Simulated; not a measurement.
# N_i (6-fold void) (+1) in a 72-atom cell of GaN (P6_3mc)

One charge state (+1) of a self-interstitial in GaN (P6_3mc), run in a cell of 72 host atoms with 1 N put in.

Method: plane-wave PAW DFT, r2SCAN and PBEsol; relaxation and single points of a defect supercell at fixed charge in a uniform background.

### 1. Set-up

The cell holds 73 atoms: 36 Ga and 37 N. Cell: a = 9.550 Å, b = 9.550 Å, c = 10.368 Å, α = 90.0°, β = 90.0°, γ = 120.0°. It derives from GaN (space group P6_3mc). Nearest the centre at fractional (0.721, 0.776, 0.344): N73 at 0.00 Å, Ga65 at 1.87 Å, N67 at 1.87 Å, Ga41 at 1.87 Å, N43 at 1.87 Å, N68 at 1.87 Å, Ga66 at 1.87 Å, N35 at 2.91 Å. The cell carries charge +1.

Coordinates:

```xyz
73
Lattice="9.5498 0.0000 0.0000 -4.7749 8.2704 0.0000 0.0000 0.0000 10.3677" Properties=species:S:1:pos:R:3 pbc="T T T"
Ga    1.5916    0.9189    2.5873
Ga    0.0000    1.8379    5.1792
N     1.5916    0.9189    4.5405
N     0.0000    1.8379    1.9486
Ga    1.5916    0.9189    7.7711
Ga    0.0000    1.8379   10.3630
N     1.5916    0.9189    9.7243
N     0.0000    1.8379    7.1324
Ga    0.0000    3.6757    2.5873
Ga   -1.5916    4.5947    5.1792
N     0.0000    3.6757    4.5405
N    -1.5916    4.5947    1.9486
Ga    0.0000    3.6757    7.7711
Ga   -1.5916    4.5947   10.3630
N     0.0000    3.6757    9.7243
N    -1.5916    4.5947    7.1324
Ga   -1.5916    6.4325    2.5873
Ga   -3.1833    7.3515    5.1792
N    -1.5916    6.4325    4.5405
N    -3.1833    7.3515    1.9486
Ga   -1.5916    6.4325    7.7711
Ga   -3.1833    7.3515   10.3630
N    -1.5916    6.4325    9.7243
N    -3.1833    7.3515    7.1324
Ga    4.7749    0.9189    2.5873
Ga    3.1833    1.8379    5.1792
N     4.7749    0.9189    4.5405
N     3.1833    1.8379    1.9486
Ga    4.7749    0.9189    7.7711
Ga    3.1833    1.8379   10.3630
N     4.7749    0.9189    9.7243
N     3.1833    1.8379    7.1324
Ga    3.1833    3.6757    2.5873
Ga    1.5916    4.5947    5.1792
N     3.1833    3.6757    4.5405
N     1.5916    4.5947    1.9486
Ga    3.1833    3.6757    7.7711
Ga    1.5916    4.5947   10.3630
N     3.1833    3.6757    9.7243
N     1.5916    4.5947    7.1324
Ga    1.5916    6.4325    2.5873
Ga    0.0000    7.3515    5.1792
N     1.5916    6.4325    4.5405
N     0.0000    7.3515    1.9486
Ga    1.5916    6.4325    7.7711
Ga    0.0000    7.3515   10.3630
N     1.5916    6.4325    9.7243
N     0.0000    7.3515    7.1324
Ga    7.9582    0.9189    2.5873
Ga    6.3665    1.8379    5.1792
N     7.9582    0.9189    4.5405
N     6.3665    1.8379    1.9486
Ga    7.9582    0.9189    7.7711
Ga    6.3665    1.8379   10.3630
N     7.9582    0.9189    9.7243
N     6.3665    1.8379    7.1324
Ga    6.3665    3.6757    2.5873
Ga    4.7749    4.5947    5.1792
N     6.3665    3.6757    4.5405
N     4.7749    4.5947    1.9486
Ga    6.3665    3.6757    7.7711
Ga    4.7749    4.5947   10.3630
N     6.3665    3.6757    9.7243
N     4.7749    4.5947    7.1324
Ga    4.7749    6.4325    2.5873
Ga    3.1833    7.3515    5.1792
N     4.7749    6.4325    4.5405
N     3.1833    7.3515    1.9486
Ga    4.7749    6.4325    7.7711
Ga    3.1833    7.3515   10.3630
N     4.7749    6.4325    9.7243
N     3.1833    7.3515    7.1324
N     3.1833    6.4138    3.5639
```

Known beforehand: the electronic dielectric constant, (5.83, 5.83, 6.02), and the static one, (10.10, 10.10, 11.19), computed on the host (DFPT, PBEsol, on the r2SCAN cell), and a cell off the functional's own equilibrium shifts the ionic part.

The cell's shortest repeat is 9.5 Å.

The total moment is held at 2 μB.

### 2. Geometry, r2SCAN

Each atom starts 0.05 Å or so off its site in a random direction: a symmetric start keeps its symmetry, and would miss off-centre moves and Jahn–Teller distortions. Forces are taken at one point at (¼, ¼, ¼). The cell holds 1 electron fewer than the neutral one, with a uniform background that keeps it neutral on the whole. The moment is locked at 2 μB to get this spin state; other moments, where tried, are runs of their own.

qp1_M2.relax/input.yaml reads:

```yaml
crystal:
  lattice:
    - [3.18327254, 0.0, 0.0]
    - [-1.59163627, 2.75679489, 0.0]
    - [0.0, 0.0, 5.18383161]
  atoms:
    - { symbol: Ga, position: [0.66666667, 0.33333333, 0.49910624] }
    - { symbol: Ga, position: [0.33333333, 0.66666667, 0.99910624] }
    - { symbol: "N", position: [0.66666667, 0.33333333, 0.87589376] }
    - { symbol: "N", position: [0.33333333, 0.66666667, 0.37589376] }
  supercell: [3, 3, 2]
  defects:
    - { interstitial: { symbol: "N", position: [0.72109, 0.775513, 0.34375] } }
total_charge: 1
basis:
  ecutwfc: 500
  xc_grid: 2
hamiltonian:
  xc: r2scan
  pseudopotentials: { kind: paw, paw: { folder: soft_1 } }
kpoints:
  mp_grid: { grid: [1, 1, 1], shift: [0.25, 0.25, 0.25] }
magnetization:
  spin_polarized: true
  initial_magnetization: 2
  spin_locking: { lock_magnetization: hard }
scf:
  occupations: { method: fixed }
  max_iter: 60
output:
  forces: true
  charged_corrections: { epsilon: [5.83, 5.83, 6.02], static_epsilon: [10.1, 10.1, 11.19] }
relax:
  f_tol: 0.02
  max_steps: 80
  random_displacement: { amplitude: 0.05, seed: 4266 }
checkpoint:
  write: "../qp1_M2.relax.run"
  compress: false
  write_wavefunctions: true
  write_every: 100000
```

Launch:

```bash
$ dft run input.yaml --threads 6 --pin off --max-ram 37683MiB --backend cuda --events-out ev --progress --plain --runs-dir out
```

Numbers of over 12 decimals in the logs are rounded to 6 here.

Log:

```text
[... repeated set-up lines and file paths are left out, and long positions are rounded to six places ...]
Warning: This run holds its total moment fixed (magnetization.spin_locking.lock_magnetization: hard) and mixes its density by anderson or broyden (scf.mixing.algorithm, typed or taken by auto). [...]
Engine: dft, x86_64-unknown-linux-gnu
Pseudopotentials: kind: paw
Pseudopotential: Ga, paw, valence charge 13, recommended cutoff 500 eV (meta_gga), soft_1/Ga.paw
Pseudopotential: N, paw, valence charge 5, recommended cutoff 500 eV (meta_gga), soft_1/N.paw
Functional definition: r2SCAN
  parameter k0 = 0.174
  parameter k1 = 0.065
  parameter a1 = 4.9479
  exchange = r2scan_x(k0 = k0, k1 = k1, a1 = a1)
  correlation = r2scan_c
device memory: the entry about to start is reckoned to put 7.6 GiB on a device that reports 72.2 GiB free
GPU FFT provider: cuFFT
GPU libraries: cuBLAS 13.8.2, cuFFT 12.4.0, cuSOLVER 12.3.4
Crystal: 73 atoms, lattice volume = 818.845 Å³
Basis set: ecut = 500 eV, 20899 PW (Γ), exchange–correlation on 144×144×160 points (8 copies of the dense FFT grid, shifted against one another)
Bands: 400, of which v1, the nominal top of the filled ones, is band 326 counted from 1 (325 counted from 0)
Symmetry: 1 space group operations
k-points: 1
Non-local potential: Ga, projectors of the file, l = 0: 2, l = 1: 2, l = 2: 3, l = 3: 1
Non-local potential: N, projectors of the file, l = 0: 2, l = 1: 2, l = 2: 1
PAW form: soft (Blöchl's): semilocal exchange-correlation on the pseudo side does not see the compensation charge
PAW frozen core: Ga, regenerated for the run's functional (the file was generated under x = pbe(κ = 0.804, μ = 0.219515), c = pbe(β = 0.066725))
PAW frozen core: N, regenerated for the run's functional (the file was generated under x = pbe(κ = 0.804, μ = 0.219515), c = pbe(β = 0.066725))
PAW one-centre angular grid: Ga, 590 points (default); XC on 160 Gauss nodes
PAW one-centre angular grid: N, 302 points (default); XC on 160 Gauss nodes
Initial density: superposition of atomic densities (chi_scale 0.1, normalization cell, long waves kept (reshape's long-wave potential 0.25 eV rms))
Starting moments: Σ|m| = 2 μB on 73 of 73 sites
Initial wavefunctions: pseudopotential atomic-orbital guess
GPU buffer pool allocated for 414720 grid points (all kernels)
GPU transforms: local potential: pruned to the plane-wave sphere, on 72×72×75; band sums: pruned to the plane-wave sphere, on 72×72×80
Functional: x = r2scan, c = r2scan; τ floored in thin density (d = 2e-4 eV/Å³)
SCF iter   1: F=—  HF=-150754.731860 eV  |F-HF|=—  |Δ(HF+E_count)|=         —  Δρ=6.34e-2 (↑5.97e-2 ↓6.34e-2)  dr2=9.74e1  dr2_τ=2.62e0  dr2_m=8.60e-1  M=2.000 μB ∫|m|=2.114 μB  β_m=1.20  ethr=3.10e-3  ⟨swp⟩=4.0  Hψ=2128  notcnv=0  defer=136
preconditioner: auto → Resta (q_TF=auto, 2.627 Å⁻¹)  ε∞=4.4  [insulator: Δε(μ)=0.948 eV  Ē_g=18.017 eV  n_scr=236 (ndim 8)  ℏωp=33.1 eV  f_vac=0.000  ε∞_Penn≈4.4]
spin=Collinear: Resta preconditioning applied to the charge; magnetization (m = ρ↑ − ρ↓) channel mixes plain (no charge-response kernel on spin).
SCF iter   2: F=—  HF=-150738.638792 eV  |F-HF|=—  |Δ(HF+E_count)|=    1.61e1  Δρ=3.90e-2 (↑3.90e-2 ↓3.81e-2)  dr2=3.49e1  dr2_τ=1.45e-1  dr2_m=2.00e-2  M=2.000 μB ∫|m|=2.276 μB  β_m=1.20  ethr=3.10e-3  ⟨swp⟩=2.5  Hψ=1534  notcnv=0  defer=139  κ⁻¹=1.0e0(r=1)
SCF iter   3: F=—  HF=-150735.424636 eV  |F-HF|=—  |Δ(HF+E_count)|=    3.21e0  Δρ=1.84e-2 (↑1.72e-2 ↓1.84e-2)  dr2=5.82e0  dr2_τ=3.40e-2  dr2_m=1.87e-2  M=2.000 μB ∫|m|=2.261 μB  β_m=1.20  ethr=3.10e-3  ⟨swp⟩=2.0  Hψ=1194  notcnv=0  defer=140  κ⁻¹=7.9e-2(r=2)
SCF iter   4: F=—  HF=-150735.233511 eV  |F-HF|=—  |Δ(HF+E_count)|=   1.91e-1  Δρ=9.87e-3 (↑9.87e-3 ↓9.57e-3)  dr2=1.81e0  dr2_τ=1.65e-2  dr2_m=3.98e-3  M=2.000 μB ∫|m|=2.224 μB  β_m=1.20  ethr=8.92e-4  ⟨swp⟩=2.0  Hψ=1529  notcnv=0  defer=143  κ⁻¹=1.5e-2(r=3)
SCF iter   5: F=—  HF=-150735.119618 eV  |F-HF|=—  |Δ(HF+E_count)|=   1.14e-1  Δρ=3.08e-3 (↑2.84e-3 ↓3.08e-3)  dr2=2.08e-1  dr2_τ=2.08e-3  dr2_m=5.95e-3  M=2.000 μB ∫|m|=2.212 μB  β_m=1.20  ethr=2.77e-4  ⟨swp⟩=3.0  Hψ=1322  notcnv=0  defer=144  κ⁻¹=1.4e-3(r=4)
SCF iter   6: F=—  HF=-150735.156000 eV  |F-HF|=—  |Δ(HF+E_count)|=   3.64e-2  Δρ=2.02e-3 (↑1.86e-3 ↓2.02e-3)  dr2=6.82e-2  dr2_τ=7.03e-4  dr2_m=1.17e-3  M=2.000 μB ∫|m|=2.218 μB  β_m=1.20  ethr=3.18e-5  ⟨swp⟩=3.0  Hψ=1423  notcnv=0  defer=144  κ⁻¹=1.2e-3(r=5)
SCF iter   7: F=—  HF=-150735.188220 eV  |F-HF|=—  |Δ(HF+E_count)|=   3.22e-2  Δρ=1.32e-3 (↑1.32e-3 ↓1.30e-3)  dr2=2.75e-2  dr2_τ=1.90e-4  dr2_m=2.75e-4  M=2.000 μB ∫|m|=2.217 μB  β_m=1.20  ethr=1.05e-5  ⟨swp⟩=3.0  Hψ=1322  notcnv=0  defer=144  κ⁻¹=1.7e-4(r=6)
SCF iter   8: F=—  HF=-150735.199991 eV  |F-HF|=—  |Δ(HF+E_count)|=   1.18e-2  Δρ=7.66e-4 (↑7.14e-4 ↓7.66e-4)  dr2=8.38e-3  dr2_τ=7.09e-5  dr2_m=1.13e-4  M=2.000 μB ∫|m|=2.217 μB  β_m=1.20  ethr=4.21e-6  ⟨swp⟩=2.0  Hψ=1319  notcnv=0  defer=144  κ⁻¹=7.6e-5(r=7)
SCF iter   9: F=—  HF=-150735.199170 eV  |F-HF|=—  |Δ(HF+E_count)|=   8.21e-4  Δρ=1.66e-4 (↑1.58e-4 ↓1.66e-4)  dr2=4.94e-4  dr2_τ=5.22e-6  dr2_m=1.94e-5  M=2.000 μB ∫|m|=2.218 μB  β_m=1.20  ethr=1.28e-6  ⟨swp⟩=2.0  Hψ=1390  notcnv=0  defer=144  κ⁻¹=9.8e-6(r=8)
SCF iter  10: F=—  HF=-150735.199399 eV  |F-HF|=—  |Δ(HF+E_count)|=   2.29e-4  Δρ=9.10e-5 (↑9.10e-5 ↓8.97e-5)  dr2=1.21e-4  dr2_τ=1.32e-6  dr2_m=1.50e-6  M=2.000 μB ∫|m|=2.217 μB  β_m=1.20  ethr=7.58e-8  ⟨swp⟩=2.0  Hψ=1310  notcnv=0  defer=144  κ⁻¹=7.0e-6(r=8)
SCF iter  11: F=—  HF=-150735.199635 eV  |F-HF|=—  |Δ(HF+E_count)|=   2.37e-4  Δρ=5.40e-5 (↑5.15e-5 ↓5.40e-5)  dr2=3.91e-5  dr2_τ=4.39e-7  dr2_m=3.64e-7  M=2.000 μB ∫|m|=2.217 μB  β_m=1.20  ethr=1.86e-8  ⟨swp⟩=2.0  Hψ=1313  notcnv=0  defer=144  κ⁻¹=6.8e-6(r=8)
SCF iter  12: F=—  HF=-150735.199733 eV  |F-HF|=—  |Δ(HF+E_count)|=   9.83e-5  Δρ=3.10e-5 (↑2.96e-5 ↓3.10e-5)  dr2=1.39e-5  dr2_τ=1.28e-7  dr2_m=9.61e-8  M=2.000 μB ∫|m|=2.217 μB  β_m=1.20  ethr=5.99e-9  ⟨swp⟩=2.0  Hψ=1310  notcnv=0  defer=144  κ⁻¹=3.5e-6(r=8)
SCF iter  13: F=-150735.199762 eV  HF=-150735.199761 eV  |F-HF|=2.53e-7  |Δ(HF+E_count)|=   2.79e-5  Δρ=1.35e-5 (↑1.35e-5 ↓1.34e-5)  dr2=3.80e-6  dr2_τ=2.45e-8  dr2_m=3.52e-8  M=2.000 μB ∫|m|=2.217 μB  ethr=1.53e-9  ⟨swp⟩=3.0  Hψ=2112  notcnv=0
SCF 1 converged in 13 iterations: F = -150735.199762 eV  dr2 = 3.80e-6
  greatest PAW one-centre occupation: 0.995 electrons in one spin orbital (limit 2), on the Ga atom at site 65 (counted from 0), in its partial waves of l = 2
[...]
SCF iter   3: F=—  HF=-150742.850037 eV  |F-HF|=—  |Δ(HF+E_count)|=   9.13e-7  Δρ=1.18e-4 (↑1.18e-4 ↓1.18e-4)  dr2=1.81e-4  dr2_τ=7.06e-7  dr2_m=4.16e-7  M=2.000 μB ∫|m|=2.159 μB  β_m=1.20  ethr=6.03e-8  ⟨swp⟩=2.0  Hψ=1252  notcnv=0  defer=134  κ⁻¹=3.4e-2(r=2)
SCF iter   4: F=—  HF=-150742.850036 eV  |F-HF|=—  |Δ(HF+E_count)|=   1.15e-6  Δρ=3.69e-5 (↑3.68e-5 ↓3.69e-5)  dr2=2.28e-5  dr2_τ=1.73e-7  dr2_m=5.48e-7  M=2.000 μB ∫|m|=2.159 μB  β_m=1.20  ethr=2.77e-8  ⟨swp⟩=2.0  Hψ=1268  notcnv=0  defer=134  κ⁻¹=8.1e-3(r=3)
SCF iter   5: F=—  HF=-150742.852532 eV  |F-HF|=—  |Δ(HF+E_count)|=   2.50e-3  Δρ=1.56e-5 (↑1.56e-5 ↓1.41e-5)  dr2=5.65e-6  dr2_τ=3.91e-8  dr2_m=5.53e-8  M=2.000 μB ∫|m|=2.159 μB  β_m=1.20  ethr=3.50e-9  ⟨swp⟩=2.0  Hψ=1312  notcnv=0  defer=134  κ⁻¹=1.3e-3(r=4)
SCF iter   6: F=—  HF=-150742.852534 eV  |F-HF|=—  |Δ(HF+E_count)|=   1.88e-6  Δρ=1.00e-5 (↑9.04e-6 ↓1.00e-5)  dr2=2.11e-6  dr2_τ=1.16e-8  dr2_m=2.18e-8  M=2.000 μB ∫|m|=2.159 μB  β_m=1.20  ethr=8.66e-10  ⟨swp⟩=2.0  Hψ=1313  notcnv=0  defer=134  κ⁻¹=2.5e-4(r=5)
SCF iter   7: F=—  HF=-150742.852534 eV  |F-HF|=—  |Δ(HF+E_count)|=   3.80e-7  Δρ=2.84e-6 (↑2.82e-6 ↓2.84e-6)  dr2=2.07e-7  dr2_τ=2.50e-9  dr2_m=3.78e-9  M=2.000 μB ∫|m|=2.159 μB  β_m=1.20  ethr=3.24e-10  ⟨swp⟩=2.0  Hψ=1318  notcnv=0  defer=134  κ⁻¹=6.4e-5(r=6)
SCF iter   8: F=-150742.852534 eV  HF=-150742.852534 eV  |F-HF|=6.61e-8  |Δ(HF+E_count)|=   1.25e-8  Δρ=1.29e-6 (↑1.19e-6 ↓1.29e-6)  dr2=2.99e-8  dr2_τ=3.43e-10  dr2_m=4.34e-10  M=2.000 μB ∫|m|=2.159 μB  ethr=1.53e-11  ⟨swp⟩=4.0  Hψ=2115  notcnv=0
SCF 10 converged in 8 iterations: F = -150742.852534 eV  dr2 = 2.99e-8
relax step  10: F+E_penalty+E_count = -150742.85253410 eV  Δ(F+E_penalty+E_count) = -2.516e-4 eV  max|allowed force component| = 1.876e-2 eV/Å  Δτ_max = 0.0094 Å  (8 SCF iters, accepted)
NSCF: frozen V_eff on 1 k-points
the band table was solved once a step of the walk had ended and its energy, with any forces and stress, was formed, with the checks that follow a solve (3797 applications of the Hamiltonian). They found nothing against the state; [...]
iter 1 solved again at ethr=4.69e-12 eV; its pass at ethr=3.10e-3 eV (dr2=3.06e-8 eV) is discarded
SCF iter   1: F=—  HF=-150742.852534 eV  |F-HF|=—  |Δ(HF+E_count)|=         —  Δρ=1.29e-6 (↑1.19e-6 ↓1.29e-6)  dr2=2.99e-8  dr2_τ=3.43e-10  dr2_m=4.33e-10  M=2.000 μB ∫|m|=2.159 μB  β_m=1.20  ethr=4.69e-12  ⟨swp⟩=2.0  Hψ=2870  notcnv=0
SCF iter   2: F=-150742.852534 eV  HF=-150742.852534 eV  |F-HF|=3.75e-8  |Δ(HF+E_count)|=   3.79e-8  Δρ=9.30e-7 (↑9.05e-7 ↓9.30e-7)  dr2=1.65e-8  dr2_τ=1.44e-10  dr2_m=2.12e-11  M=2.000 μB ∫|m|=2.159 μB  ethr=4.59e-12  ⟨swp⟩=3.0  Hψ=1818  notcnv=0
SCF 11 converged in 2 iterations: F = -150742.852534 eV  dr2 = 1.65e-8
NSCF: frozen V_eff on 1 k-points
the band table was solved once a step of the walk had ended and its energy, with any forces and stress, was formed, with the checks that follow a solve (2848 applications of the Hamiltonian). They found nothing against the state; [...]
SCF converged after 2 iterations
Stability not checked: this state was not tested for a lower state beside it, because the mixer in use, unlike msr1, does not test its closes by its own steps (another_mixer; see scf.mixing.algorithm and scf.lower_state_search)
Magnetization: 2.0000 μB (327.0000 up, 325.0000 down)
Absolute magnetization: 2.1610 μB (∫|ρ↑−ρ↓|, with the PAW one-centre terms)
Spin contamination: 0.0114 ħ² per cell (⟨S²⟩ above its minimum at these occupations)
Per-site moments (μB) at R_I (Å): [(-0.000159467, 0.799817), (-4.60947053664704e-5, 0.797392), (-0.000184873, 0.799090), [... 70 left out ...]
Free energy (F): -150742.852534 eV
Harris-Foulkes:  -150742.852534 eV  (|F-HF|=3.75e-8)
Internal energy: -150742.852534 eV  (E = F + TS)
E sigma→0 (E₀):  -150742.852534 eV
Fermi energy:    9.875452 (↑ 9.875452, ↓ 9.235652) eV
--- Per-component energies (eV) ---
  E_band       = -493.576549
  E_kinetic    = 8788.429172
  E_local      = -51078.873058  (includes V_loc(G=0)·N_el)
  E_nonlocal   = -1872.637581
  E_hartree    = 32402.242921
  E_xc         = -4224.514677
  E_vxc        = -5116.675268  (∫ρ·V_xc dr)
  E_paw        = -77221.258368  (= ΣΔE_a)
  E_vpaw       = -16297.482919  (= ΣTr[D̂ρ^β])
  E_aug_tail   = 0.000913  (compensation charges beyond the density's cutoff)
  E_vtau       = 279.177209  (kinetic-family band-sum trace: ∫τ·v_τ [+ j·A + Jᵃ·Aᵃ] dr)
  E_ewald      = -57511.637606
  E_core_change = -24.604250  (= ΣΔE_core)
  E_smearing   = -0.000000  (= −TS)
  E_closure    = 0.000000  (closes the sum)
  E_deformation_potential = 18.227234  (in the stress; not in F)
  Σ components = -150742.852534   (vs F -150742.852534, Δ=0.00e0)
--- Forces (eV/Å), atoms counted from 1 ---
  atom   1  Ga     0.00063504     0.00314381    -0.00252242
  atom   2  Ga     0.00108141    -0.00179083     0.00008676
  [... 30 atoms left out ...]
  atom  33  Ga     0.00089434     0.00682595    -0.00045946
  [... 1 atom left out ...]
  atom  35  N      0.00060713    -0.00174010     0.00435475
  [... 5 atoms left out ...]
  atom  41  Ga     0.00147285     0.00543221    -0.00777684
  [... 1 atom left out ...]
  atom  43  N      0.00384860    -0.00129847     0.00319135
  [... 16 atoms left out ...]
  atom  60  N      0.00640227    -0.00634530     0.00076516
  [... 4 atoms left out ...]
  atom  65  Ga    -0.00644799    -0.00066881     0.00077368
  atom  66  Ga     0.00312697    -0.00062216    -0.00281262
  atom  67  N     -0.00131536    -0.00164437     0.00471016
  atom  68  N     -0.01561559    -0.00723236    -0.01816045
  [... 4 atoms left out ...]
  atom  73  N     -0.00131581     0.00592900     0.01878099
  max |Σ_I F_I| component: 6.04e-3 eV/Å
--- Charged-cell corrections in eV (Makov–Payne, q = +1.000 e, ε = [10.100, 10.100, 11.190]) ---
  F (periodic)     = -150742.852534  (uncorrected; the corrections below are reported, never added to it)
  E_corr1          = +0.209877  (monopole, q²α_M/2ε̄L, of the cell on which ε is isotropic)
  F Makov-Payne    = -150742.642657  (F + E_corr1; no measured alignment; for a localised charge, not one spread in a band: unchecked)
  no potential alignment in this run, which stands beside a crystal: run the host's input off dft write-host-input, and read the two finished runs by dft place-levels (neither reads a slab, a wire or a sheet, whose cell leaves a vacuum)
--- Band table (eV) ---
  k-point 0 ↑: bands = ["-12.5273", "-7.0753", "-6.8953", "-6.8681", [... 392 left out ...] "18.8196", "18.9503", "19.0281", "19.1295"]
  k-point 0 ↓: bands = ["-11.5191", "-7.0571", "-6.8716", "-6.8488", [... 392 left out ...] "18.8683", "19.0086", "19.0708", "19.1956"]
--- Relaxed structure (10 steps of the walk, 10 accepted, 0 SCFs on fresh bases) ---
  F+E_penalty+E_count = -150742.85253410 eV   max|allowed force component| = 1.876e-2 eV/Å
  atoms:
    - { symbol: Ga, position: [0.220899, 0.108229, 0.252968] }
    - { symbol: Ga, position: [0.111527, 0.220084, 0.501953] }
    [... 30 atoms left out ...]
    - { symbol: Ga, position: [0.552930, 0.438499, 0.252839] }
    [... 1 atom left out ...]
    - { symbol: N, position: [0.553998, 0.441702, 0.440920] }
    [... 5 atoms left out ...]
    - { symbol: Ga, position: [0.522249, 0.754087, 0.265604] }
    [... 1 atom left out ...]
    - { symbol: N, position: [0.548007, 0.771802, 0.448410] }
    [... 16 atoms left out ...]
    - { symbol: N, position: [0.774789, 0.546453, 0.190070] }
    [... 4 atoms left out ...]
    - { symbol: Ga, position: [0.899381, 0.754321, 0.265997] }
    - { symbol: Ga, position: [0.775404, 0.884367, 0.499597] }
    - { symbol: N, position: [0.890343, 0.771983, 0.448769] }
    - { symbol: N, position: [0.805484, 0.946108, 0.152496] }
    [... 4 atoms left out ...]
    - { symbol: N, position: [0.746149, 0.824382, 0.226902] }
```

Run time: 23 s. Hardware: 1 × NVIDIA H100 80GB HBM3 with 6 threads of AMD EPYC 7R13 (Zen 3), shared host; peak memory 2.4 GiB; 43 s of CPU time.

Relaxation path:

```csv
step,energy less that of the first step (eV),largest force component (eV/Å)
1,0.0000,4.4502
2,-2.9169,3.1758
3,-4.3533,3.0279
4,-5.1838,3.7820
5,-5.9966,1.6454
6,-6.6118,3.1864
7,-7.3084,2.0656
8,-7.6351,0.3038
9,-7.6525,0.0699
10,-7.6528,0.0188
```

The atoms that moved most (Å, from the sites as typed, ahead of the random displacement, the mean shift of all atoms taken out):

```csv
atom,dx,dy,dz,length
N73,0.005,0.408,-1.216,1.283
N68,-0.009,0.477,-0.372,0.605
Ga65,0.212,-0.191,0.166,0.330
Ga70,-0.007,0.069,-0.318,0.325
Ga41,-0.205,-0.192,0.162,0.325
Ga49,0.003,0.255,0.059,0.262
N55,-0.001,0.092,-0.088,0.128
N67,0.041,-0.044,0.107,0.123
```

The largest force component ends at 0.0188 eV/Å, within the tolerance of 0.02 eV/Å. The energy fell by 7.65 eV, counted from the randomly displaced start.

Neighbours of N73 at the end:

```csv
atom,distance (Å)
N68,1.268
Ga65,1.932
Ga41,1.936
Ga49,2.640
Ga70,2.736
N60,2.827
N36,2.835
N67,2.851
N43,2.856
Ga66,2.870
```

Among the atoms that came to bonding distance: N68–N73 1.27 Å (from 1.87).

[end of part 1 of 2]

[Logs are printed without paths, hosts, clocks, repeated set-up lines and the standing remarks that a program may print on its own settings, such as how far it seeks lower states.]

[Hosts, paths, dates, database ids (printed as entryN), source tags and the programs' standing remarks are cut or masked in the printed files.]

[A defect's name tells the site on which it was built; relaxed atoms can leave that site.]

[For some hosts the program warned that the k-mesh of the response run may be too coarse for force constants and the static dielectric constant; such warnings are not shown here.]
